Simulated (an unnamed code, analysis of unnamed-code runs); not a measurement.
**Vibrations at Li_i in LiBr (Fm-3m)**

Aim: the vibrational modes that Li_i brings to LiBr (Fm-3m) at charge 0. Model: a cell of 54 host atoms with 1 Li put in, relaxed beforehand.

Main program and level: unnamed code; plane-wave PAW DFT, PBE; finite-displacement force constants among the atoms nearest to a defect, the others at rest.

## (1) Starting point

The cell holds 55 atoms: 28 Li and 27 Br. Cell: a = 11.686 Å, b = 11.686 Å, c = 11.686 Å, α = 60.0°, β = 60.0°, γ = 60.0°. It derives from LiBr (space group Fm-3m). Nearest the centre at fractional (0.917, 0.250, 0.250): Li55 at 0.01 Å, Br40 at 2.41 Å, Br44 at 2.41 Å, Br38 at 2.42 Å, Br2 at 2.42 Å, Li45 at 2.85 Å, Li3 at 2.86 Å, Li9 at 2.86 Å.

The cell's shortest repeat is 11.7 Å.

## (2) Vibrational modes, charge 0, moment 1

Forces under small displacements give the force constants. A mode that lives on the defect needs only the atoms around it, at up to six displacements each.

The 9 atoms nearest to the defect's starting centre are displaced in turn, the others stay at rest.

Input file phon.q0_M1/input.yaml:

```yaml
crystal:
  lattice:
    - [0.0, 8.26332067, 8.26332067]
    - [8.26332067, 0.0, 8.26332067]
    - [8.26332067, 8.26332067, 0.0]
  atoms:
    - { symbol: Li, position: [6.590934e-05, -0.00181698455, -0.00189498845] }
    - { symbol: Br, position: [0.17034499089, 0.16559795898, 0.16492190692] }
    - { symbol: Li, position: [0.01598864573, -0.04922145827, 0.34929813271] }
    - { symbol: Br, position: [0.16873237029, 0.16464566106, 0.50172446883] }
    - { symbol: Li, position: [8.214781e-05, -0.00172069449, 0.66968456244] }
    - { symbol: Br, position: [0.16876043242, 0.16467752751, 0.83097878553] }
    - { symbol: Li, position: [0.0167642256, 0.35007265979, -0.04982716138] }
    - { symbol: Br, position: [0.16902788406, 0.50190296386, 0.16445465162] }
    - { symbol: Li, position: [0.01647830341, 0.34992336281, 0.34952791544] }
    - { symbol: Br, position: [0.166826516, 0.49980652331, 0.49977144361] }
    - { symbol: Li, position: [-0.0003363672, 0.33261883653, 0.66697270182] }
    - { symbol: Br, position: [0.16914438267, 0.50213449727, 0.83050252633] }
    - { symbol: Li, position: [6.400854e-05, 0.67004080443, -0.00197586677] }
    - { symbol: Br, position: [0.16900145595, 0.83083785138, 0.16454510941] }
    - { symbol: Li, position: [-0.00032615993, 0.66702012131, 0.33254912276] }
    - { symbol: Br, position: [0.16869345535, 0.8312455104, 0.5015241978] }
    - { symbol: Li, position: [-0.0002577971, 0.66718177818, 0.66664839016] }
    - { symbol: Br, position: [0.16727069533, 0.83307256821, 0.83284756782] }
    - { symbol: Li, position: [0.33679409701, -0.00176801551, -0.00180473254] }
    - { symbol: Br, position: [0.50021654202, 0.16653457211, 0.16643967967] }
    - { symbol: Li, position: [0.33683778651, -0.00170277694, 0.33281666069] }
    - { symbol: Br, position: [0.49770351172, 0.16441856298, 0.50199379512] }
    - { symbol: Li, position: [0.33454708072, -0.00374836151, 0.66772772664] }
    - { symbol: Br, position: [0.50026721794, 0.16658469314, 0.83285758296] }
    - { symbol: Li, position: [0.33692757998, 0.33313158322, -0.00194595998] }
    - { symbol: Br, position: [0.49829724755, 0.50155234284, 0.16476051335] }
    - { symbol: Li, position: [0.33409957393, 0.33271748052, 0.33252742912] }
    - { symbol: Br, position: [0.49796674773, 0.50204290326, 0.50158436134] }
    - { symbol: Li, position: [0.33394252821, 0.33273661928, 0.66676955135] }
    - { symbol: Br, position: [0.49998436441, 0.50032040429, 0.83292516258] }
    - { symbol: Li, position: [0.33482968333, 0.66757604275, -0.00366364547] }
    - { symbol: Br, position: [0.50024224402, 0.83308181457, 0.16636136741] }
    - { symbol: Li, position: [0.33413503311, 0.66688626794, 0.33260989053] }
    - { symbol: Br, position: [0.4998630183, 0.83303375073, 0.50020775215] }
    - { symbol: Li, position: [0.33463562621, 0.66783395398, 0.66741039767] }
    - { symbol: Br, position: [0.49994491186, 0.83293694545, 0.83305220115] }
    - { symbol: Li, position: [0.66689704022, -0.0001626955, -0.00035367108] }
    - { symbol: Br, position: [0.83262851435, 0.16504669681, 0.16587774177] }
    - { symbol: Li, position: [0.66502035382, -0.00186892796, 0.33291099002] }
    - { symbol: Br, position: [0.83222112106, 0.16586161736, 0.50233911799] }
    - { symbol: Li, position: [0.66509199735, -0.00188705565, 0.66998668569] }
    - { symbol: Br, position: [0.83353623869, 0.16663157484, 0.8329311997] }
    - { symbol: Li, position: [0.66522765472, 0.33309535474, -0.00179628544] }
    - { symbol: Br, position: [0.83303427979, 0.50296850287, 0.16492672224] }
    - { symbol: Li, position: [0.61806471198, 0.3487213818, 0.35007124565] }
    - { symbol: Br, position: [0.83147104717, 0.50199034524, 0.50180804875] }
    - { symbol: Li, position: [0.66509486177, 0.33306443971, 0.66993380764] }
    - { symbol: Br, position: [0.83156119661, 0.50175524468, 0.83100731716] }
    - { symbol: Li, position: [0.66523486159, 0.66985260302, -0.00182672475] }
    - { symbol: Br, position: [0.83359967952, 0.83309500541, 0.16646317294] }
    - { symbol: Li, position: [0.66517283401, 0.66992794727, 0.33289778292] }
    - { symbol: Br, position: [0.83144724568, 0.83074310663, 0.50204805441] }
    - { symbol: Li, position: [0.66320042577, 0.66761407293, 0.66765207697] }
    - { symbol: Br, position: [0.83355779678, 0.83331074416, 0.83279582388] }
    - { symbol: Li, position: [0.91733834124, 0.24999684359, 0.24930850878] }
  host:
    repeats: [3, 3, 3]
    atoms:
      - { symbol: Li, position: [0.0, 0.0, 0.0] }
      - { symbol: Br, position: [0.5, 0.5, 0.5] }
basis:
  ecutwfc: 420
  xc_grid: 2
hamiltonian:
  xc: pbe
kpoints:
  mp_grid: { grid: [1, 1, 1] }
magnetization:
  spin_polarized: true
  initial_magnetization: 1
  spin_locking: { lock_magnetization: hard }
scf:
  occupations: { method: fermi_dirac, width: 0.01 }
  max_iter: 100
output: {}
checkpoint:
  read: "../q0_M1.relax_smeared.run"
  write: "../phon.q0_M1.run"
  compress: false
  write_wavefunctions: false
  write_every: 100000
phonons:
  supercell: [1, 1, 1]
  displaced_sites: [1, 2, 6, 8, 37, 39, 43, 44, 54]
```

Run with:

```bash
> dft run input.yaml --threads 4 --pin off --max-ram 7536MiB --backend cpu --events-out ev --progress --plain --runs-dir out
```

Numbers of over 12 decimals in the logs are rounded to 6 here.

The program printed:

```text
[... repeated set-up lines and file paths are left out, and long positions are rounded to six places ...]
Engine: dft, x86_64-unknown-linux-gnu
Pseudopotentials: kind: paw
Pseudopotential: Li, paw, valence charge 3, recommended cutoff 420 eV (normal), Li.paw
Pseudopotential: Br, paw, valence charge 7, recommended cutoff 420 eV (normal), Br.paw
Functional definition: PBE
  parameter kappa = 0.804
  parameter beta = 0.066725
  exchange = pbe_x(kappa = kappa, mu = beta*pi^2/3)
  correlation = pbe_c(beta = beta)
Crystal: 55 atoms, lattice volume = 1128.480 Å³
Basis set: ecut = 420 eV, 22123 PW (Γ), exchange–correlation on 160×160×160 points (8 copies of the dense FFT grid, shifted against one another)
Bands: 192, of which v1, the nominal top of the filled ones, is band 137 counted from 1 (136 counted from 0)
Symmetry: 1 space group operations
k-points: 1
Non-local potential: Li, projectors of the file, l = 0: 3, l = 1: 2, l = 2: 1
Non-local potential: Br, projectors of the file, l = 0: 2, l = 1: 2, l = 2: 2
PAW form: soft (Blöchl's): semilocal exchange-correlation on the pseudo side does not see the compensation charge
PAW one-centre angular grid: Li, 110 points (default); XC on 64 Gauss nodes
PAW one-centre angular grid: Br, 110 points (default); XC on 64 Gauss nodes
Initial density: read from a saved state, or passed on in memory by an earlier SCF of this step, an earlier step, the calling program or the single point that the run made first
Starting moments: Σ|m| = 1 μB on 55 of 55 sites; this step starts from the density that it was given
Initial wavefunctions: those read from a saved state, or passed on in memory by an earlier step or the calling program
Functional: x = pbe(κ = 0.804, μ = 0.219515), c = pbe(β = 0.066725)
iter 1 solved again at ethr=7.14e-12 eV; its pass at ethr=3.10e-3 eV (dr2=1.95e-8 eV) is discarded
SCF iter   1: F=—  HF=-80956.822849 eV  |F-HF|=—  |Δ(HF+E_count)|=         —  Δρ=5.96e-7 (↑5.94e-7 ↓5.96e-7)  dr2=1.93e-8  dr2_m=3.65e-11  M=1.000 μB ∫|m|=1.048 μB  β_m=0.30  ethr=7.14e-12  ⟨swp⟩=4.0  Hψ=1104  notcnv=0
preconditioner: auto → Resta (q_TF=auto, 2.154 Å⁻¹)  ε∞=3.6  [insulator: Δε(μ)=0.786 eV  Ē_g=8.730 eV  σ=0.010 eV  W_gap=1.00  n_scr=180 (ndim 8)  ℏωp=14.1 eV  f_vac=0.000  D(μ)=0.00/eV (n_scr^D=0)  ε∞_Penn≈3.6]
spin=Collinear: Resta preconditioning applied to the charge; magnetization (m = ρ↑ − ρ↓) channel mixes plain (no charge-response kernel on spin).
SCF iter   2: F=—  HF=-80956.822849 eV  |F-HF|=—  |Δ(HF+E_count)|=   7.35e-9  Δρ=4.64e-7 (↑4.64e-7 ↓4.63e-7)  dr2=1.21e-8  dr2_m=2.09e-11  M=1.000 μB ∫|m|=1.048 μB  β_m=0.65  ethr=7.08e-12  ⟨swp⟩=1.5  Hψ=385  notcnv=0
SCF iter   3: F=—  HF=-80956.822849 eV  |F-HF|=—  |Δ(HF+E_count)|=   1.32e-8  Δρ=5.90e-8 (↑5.90e-8 ↓5.64e-8)  dr2=2.79e-10  dr2_m=1.23e-12  M=1.000 μB ∫|m|=1.048 μB  β_m=0.78  ethr=4.44e-12  ⟨swp⟩=2.5  Hψ=646  notcnv=0
SCF iter   4: F=-80956.822849 eV  HF=-80956.822849 eV  |F-HF|=0.00e0  |Δ(HF+E_count)|=  1.16e-10  Δρ=1.24e-8 (↑1.18e-8 ↓1.24e-8)  dr2=4.99e-12  dr2_m=6.08e-14  M=1.000 μB ∫|m|=1.048 μB  ethr=1.00e-12  ⟨swp⟩=4.5  Hψ=1101  notcnv=0
SCF 1 converged in 4 iterations: F = -80956.822849 eV  dr2 = 4.99e-12
[...]
SCF 2 converged in 6 iterations: F = -80956.822846 eV  dr2 = 4.36e-12
[...]
SCF 3 converged in 3 iterations: F = -80956.822843 eV  dr2 = 1.63e-12
[...]
SCF 4 converged in 6 iterations: F = -80956.822849 eV  dr2 = 4.24e-12
[...]
SCF 5 converged in 3 iterations: F = -80956.822841 eV  dr2 = 1.87e-12
[...]
SCF 6 converged in 6 iterations: F = -80956.822846 eV  dr2 = 4.65e-12
[...]
SCF 7 converged in 3 iterations: F = -80956.822844 eV  dr2 = 1.64e-12
[...]
SCF 8 converged in 6 iterations: F = -80956.822841 eV  dr2 = 4.39e-12
[...]
SCF 9 converged in 3 iterations: F = -80956.822848 eV  dr2 = 1.93e-12
[...]
SCF 10 converged in 6 iterations: F = -80956.822843 eV  dr2 = 4.55e-12
[...]
SCF 11 converged in 3 iterations: F = -80956.822846 eV  dr2 = 1.89e-12
[...]
SCF 12 converged in 6 iterations: F = -80956.822843 eV  dr2 = 4.64e-12
[...]
SCF 13 converged in 3 iterations: F = -80956.822846 eV  dr2 = 1.95e-12
[...]
SCF 14 converged in 6 iterations: F = -80956.822844 eV  dr2 = 4.50e-12
[...]
SCF 51 converged in 3 iterations: F = -80956.822840 eV  dr2 = 1.28e-12
[...]
SCF 52 converged in 7 iterations: F = -80956.822838 eV  dr2 = 2.68e-13
[...]
SCF 53 converged in 3 iterations: F = -80956.822837 eV  dr2 = 1.17e-12
[...]
SCF 54 converged in 6 iterations: F = -80956.822834 eV  dr2 = 6.15e-12
[...]
SCF 55 converged in 3 iterations: F = -80956.822841 eV  dr2 = 1.26e-12
SCF converged after 4 iterations
Magnetization: 1.0000 μB (137.0000 up, 136.0000 down)
Absolute magnetization: 1.0536 μB (∫|ρ↑−ρ↓|, with the PAW one-centre terms)
Spin contamination: 0.0003 ħ² per cell (⟨S²⟩ above its minimum at these occupations)
Per-site moments (μB) at R_I (Å): [(0.00890351, 1.126141), (0.00536631, 0.995818), (0.010002, 1.049766), [... 52 left out ...]
Free energy (F): -80956.822849 eV
Harris-Foulkes:  -80956.822849 eV  (|F-HF|=0.00e0)
Internal energy: -80956.822849 eV  (E = F + TS)
E sigma→0 (E₀):  -80956.822849 eV
Fermi energy:    6.945187 (↑ 7.302164, ↓ 4.534683) eV
--- Per-component energies (eV) ---
  E_band       = -2823.210067
  E_kinetic    = 4239.226820
  E_local      = -8566.718986  (includes V_loc(G=0)·N_el)
  E_nonlocal   = 973.933503
  E_hartree    = 2207.474685
  E_xc         = -7466.166224
  E_vxc        = -3214.515950  (∫ρ·V_xc dr)
  E_paw        = -61247.418429  (= ΣΔE_a)
  E_vpaw       = -670.085023  (= ΣTr[D̂ρ^β])
  E_aug_tail   = 0.000164  (compensation charges beyond the density's cutoff)
  E_ewald      = -11097.154384
  E_smearing   = -0.000000  (= −TS)
  E_closure    = 0.000000  (closes the sum)
  Σ components = -80956.822849   (vs F -80956.822849, Δ=0.00e0)
--- Forces (eV/Å), atoms counted from 1 ---
  atom   1  Li     0.00049418    -0.00005280     0.00046916
  atom   2  Br     0.00059485     0.00021655    -0.00034929
  atom   3  Li     0.00061892     0.00165680     0.00037571
  [... 3 atoms left out ...]
  atom   7  Li    -0.00029659     0.00104673    -0.00058139
  [... 1 atom left out ...]
  atom   9  Li    -0.00140694    -0.00071350    -0.00070536
  [... 16 atoms left out ...]
  atom  26  Br     0.00000493    -0.00018309    -0.00019588
  [... 11 atoms left out ...]
  atom  38  Br    -0.00131883    -0.00168438     0.00003972
  [... 1 atom left out ...]
  atom  40  Br     0.00144136     0.00204858    -0.00090577
  [... 3 atoms left out ...]
  atom  44  Br     0.00233068    -0.00113197     0.00075479
  atom  45  Li     0.00012406    -0.00165068     0.00049973
  [... 9 atoms left out ...]
  atom  55  Li    -0.00103715     0.00018828    -0.00132036
  max |Σ_I F_I| component: 2.33e-6 eV/Å
--- Band table (eV) ---
  k-point 0 ↑: bands = ["-42.3321", "-42.3319", "-42.3313", "-42.3311", [... 184 left out ...] "11.2982", "11.3234", "11.3247", "11.3267"]
  k-point 0 ↓: bands = ["-42.3177", "-42.3174", "-42.3168", "-42.3166", [... 184 left out ...] "11.3625", "11.3633", "11.3639", "11.3658"]
--- Phonons: 54 displaced members + reference (amplitude 0.0025 Å, Σ member SCF iterations 244) ---
  symmetry images taken by strict's conditions (phonons.symmetry_images: auto; settled by no image being taken that strict refuses)
  force constants formed among 9 of 55 sites (Br 1, Li 2, Li 6, Li 8, Br 37, Br 39, Br 43, Li 44, Li 54); the other 46 at rest. The modes move the named sites alone.
  the frequencies, the zero-point energy and the sums are of the block with the acoustic sum rule laid on its rows. Row sums over every site: 1.4e-4 eV/Å² at the most
  transpose residual: 2.4e-5 eV/Å²
  largest component of a force at the reference: 2.3e-3 eV/Å on a named site, 4.3e-3 eV/Å on a site at rest
  frequencies among the named sites at Γ of the cell (cm⁻¹): 57.10 57.24 57.50 57.54 57.69 57.86 68.21 68.53 75.76 76.06 76.19 120.72 215.42 215.65 215.73 235.16 236.15 236.65 238.20 238.73 256.09 257.12 257.50 262.52 406.38 407.41 407.97
  unstable modes among the named sites: 0
  frequencies as built, with no sum rule (cm⁻¹): 57.10 57.24 57.50 57.54 57.69 57.86 68.20 68.53 75.76 76.06 76.18 120.72 215.42 215.64 215.72 235.16 236.14 236.64 238.20 238.72 256.08 257.11 257.49 262.52 406.38 407.40 407.97
  zero-point energy: 0.304820 eV/cell   skipped modes (ω ≤ 0): 0
  not written: the harmonic force-constant file, the file of eigenvectors (these modes' are written with the force constants), the density of states and the dispersion, which are of every site
```

The job ended after 1.9 min (4 threads of AMD EPYC 9R45 (Zen 5), shared host; peak memory 1.7 GiB; 7.1 min of CPU time).

Frequencies (cm⁻¹): 57, 57, 58, 58, 58, 58, 68, 69, 76, 76, 76, 121, 215, 216, 216, 235, 236, 237, 238, 239, 256, 257, 258, 263, 406, 407, 408.

The highest modes, neighbours within 0.3 cm⁻¹ together, with the atoms that hold the largest share of the mass-weighted motion:

```
mode (cm⁻¹)  modes   mostly on  share
        408      1        Li55   0.88
        407      1        Li55   0.88
        406      1        Li55   0.87
        263      1  4 Li atoms   0.98
        258      1  4 Li atoms   0.98
        257      1  3 Li atoms   0.96
        256      1  4 Li atoms   0.98
        239      1  4 Li atoms   0.99
        238      1  4 Li atoms   0.99
        237      1  4 Li atoms   1.00
        236      1  4 Li atoms   1.00
        235      1  4 Li atoms   0.99
```

Displacements in the mode at 408 cm⁻¹, the longest set to 1:

| atom | x | y | z |
| --- | --- | --- | --- |
| Li55 | 0.07 | 0.14 | -0.99 |
| Li7 | -0.13 | -0.13 | 0.05 |
| Li3 | 0.13 | -0.11 | 0.03 |
| Li45 | -0.10 | 0.12 | 0.02 |
| Li9 | 0.10 | 0.10 | 0.00 |
| Br40 | -0.02 | -0.02 | 0.02 |
| Br44 | 0.01 | -0.02 | 0.02 |
| Br2 | -0.01 | 0.01 | 0.02 |

The same force constants with one atom's mass changed (harmonic; one of equivalent atoms and modes; a selection: the three modes with most weight on each atom were tried, and rows pass where the shift fits the atom's share).

```
atom  mass (u)  new mass (u)  mode (cm⁻¹)  with the new mass (cm⁻¹)  old over new
Li55     6.940         6.015          408                       435         0.939
Li55     6.940         6.015          406                       433         0.939
```

## (3) Results

| Quantity | Value |
| --- | --- |
| atoms displaced | 9 |
| highest modes | 408, 407, 406, 263 cm⁻¹ |
| highest mode lies on | Li55, share 0.88 |

What this shows: The highest mode among the displaced atoms lies at 408 cm⁻¹, with a share of 0.88 on Li55. More than 3 % above the host's highest zone-centre mode (321 cm⁻¹, from a linear-response run of the host's unit cell, which may be at another functional or a lower cutoff, so it is good to some per cent) lie 408 cm⁻¹ (Li55), 407 cm⁻¹ (Li55), 406 cm⁻¹ (Li55). A mode above the host's spectrum can't spread into the crystal, and holding atoms can only lower the highest mode, so that one is local unless the host has higher modes off the zone centre. In the relaxed cell the nearest neighbours of Li55 are Br44 at 2.41 Å, Br2 at 2.41 Å and Br40 at 2.41 Å. Limits: harmonic modes at zero temperature, the far atoms held, one cell of 55 atoms sampled at the zone centre, and PBE's own bond lengths, which move frequencies by a few per cent.

[Logs are printed without paths, hosts, clocks, repeated set-up lines and the standing remarks that a program may print on its own settings, such as how far it seeks lower states.]

[Hosts, paths, dates, database ids (printed as entryN), source tags and the programs' standing remarks are cut or masked in the printed files.]

[For some hosts the program warned that the k-mesh of the response run may be too coarse for force constants and the static dielectric constant; such warnings are not shown here.]
